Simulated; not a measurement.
System: CrPbO4 (Crocoite).

It takes space group P2_1/c (No. 14, monoclinic). The conventional cell has a = 6.790 Å, b = 7.430 Å, c = 8.718 Å, α = 90.00°, β = 127.10°, γ = 90.00°. Nearest to Cr lie 4 O at 1.63 to 1.66 Å. Nearest to Pb lie 6 O at 2.46 to 2.73 Å. Nearest to O lie 1 Cr at 1.66 Å and 2 Pb at 2.46 to 2.54 Å. O has 1 Cr at 1.64 Å and 1 Pb at 2.47 Å nearest. O has 1 Cr at 1.64 Å and 1 Pb at 2.53 Å nearest. Nearest to O lie 1 Cr at 1.63 Å and 2 Pb at 2.56 to 2.73 Å. Farther neighbours and most contacts between anions are not listed.

```yaml
crystal:
  lattice:
    - [6.79000, 0.00000, 0.00000]
    - [0.00000, 7.43000, 0.00000]
    - [-5.25866, 0.00000, 6.95337]
  atoms:
    - { symbol: Cr, position: [0.68275, 0.16483, 0.79874] }
    - { symbol: Cr, position: [0.31725, 0.66483, 0.70126] }
    - { symbol: Cr, position: [0.31725, 0.83517, 0.20126] }
    - { symbol: Cr, position: [0.68275, 0.33517, 0.29874] }
    - { symbol: Pb, position: [0.18714, 0.13411, 0.78424] }
    - { symbol: Pb, position: [0.81286, 0.63411, 0.71576] }
    - { symbol: Pb, position: [0.81286, 0.86589, 0.21576] }
    - { symbol: Pb, position: [0.18714, 0.36589, 0.28424] }
    - { symbol: O, position: [0.64943, 0.09455, 0.96235] }
    - { symbol: O, position: [0.35057, 0.59455, 0.53765] }
    - { symbol: O, position: [0.35057, 0.90545, 0.03765] }
    - { symbol: O, position: [0.64943, 0.40545, 0.46235] }
    - { symbol: O, position: [0.85494, 0.34671, 0.87543] }
    - { symbol: O, position: [0.14506, 0.84671, 0.62457] }
    - { symbol: O, position: [0.14506, 0.65329, 0.12457] }
    - { symbol: O, position: [0.85494, 0.15329, 0.37543] }
    - { symbol: O, position: [0.18282, 0.51292, 0.74548] }
    - { symbol: O, position: [0.81718, 0.01292, 0.75452] }
    - { symbol: O, position: [0.81718, 0.48708, 0.25452] }
    - { symbol: O, position: [0.18282, 0.98708, 0.24548] }
    - { symbol: O, position: [0.40381, 0.21054, 0.61067] }
    - { symbol: O, position: [0.59619, 0.71054, 0.88933] }
    - { symbol: O, position: [0.59619, 0.78946, 0.38933] }
    - { symbol: O, position: [0.40381, 0.28946, 0.11067] }
```

Geometry: measured cell, ions relaxed with LDA. The runs that relaxed it are not among those shown. Spin-orbit coupling is left out unless a run names it.

Gaps computed with an electronic-structure code without a self-energy: LDA 1.75 eV and HSE06 2.76 eV.

**Question.** What gap should G0W0 on LDA give (4×2×2 mesh, 2961 empty bands, screening to 240 eV, hard PAW files)?

About 3.40 eV: on its mesh the run moves the gap from 1.81 eV by +1.65 eV, and the mesh misses the edges by 0.06 eV. Among the scalar-relativistic levels given, HSE06 is nearest (−0.64 eV). Bands and cutoff are finite, so the gap is not at the basis limit. The miss can reach some tenths of an eV and take either sign; the mesh is an error of its own. The 4×2×2 mesh is coarse for this cell (its supercell is 15 Å along the shortest edge). The RPA ε∞ on it, from the LDA start, is 4.57, 4.90 and 5.97; such meshes misread the long-range screening, most where the gap is narrow. The runs have no spin polarisation. For a closed low-spin shell that is the natural state; where a d or f shell is open it is a constraint, and the gap is then not the crystal's own. With d states at the gap, one-shot GW leans hard on its start. The many-body steps are scalar-relativistic: spin-orbit coupling is not in them.

Wall times of the underlying runs (CrPbO4, 24 atoms), all on 1 × NVIDIA GB200 (shared by up to 2 runs) with 16 threads of Arm Neoverse V2, shared host:

| run | level | k-mesh | cutoff | empty bands | screening cutoff | frequencies | wall time |
| --- | --- | --- | --- | --- | --- | --- | --- |
| SCF and bands | LDA | 4×4×4 | 420 eV | – | – | – | 6.3 s |
| G0W0 | LDA | 4×2×2 | 930 eV | 2961 | 240 eV | contour deformation | 6.6 min |
| SCF and bands | HSE06 | 4×2×2 | 420 eV | – | – | – | 28 s |

[Paths, hosts, dates, memory and timing lines, banners, echoed tables and standing remarks are left out of the program output.]

[Logs are printed without paths, hosts, clocks, repeated set-up lines and the standing remarks that a program may print on its own settings, such as how far it seeks lower states.]

[Runs of the session that timed out or met a known fault of the program may be left out.]

[Cells called generated may have been cut or substituted from an entry of the Crystallography Open Database or the Materials Project.]

[Hosts, paths, dates, database ids (printed as entryN), source tags and the programs' standing remarks are cut or masked in the printed files.]
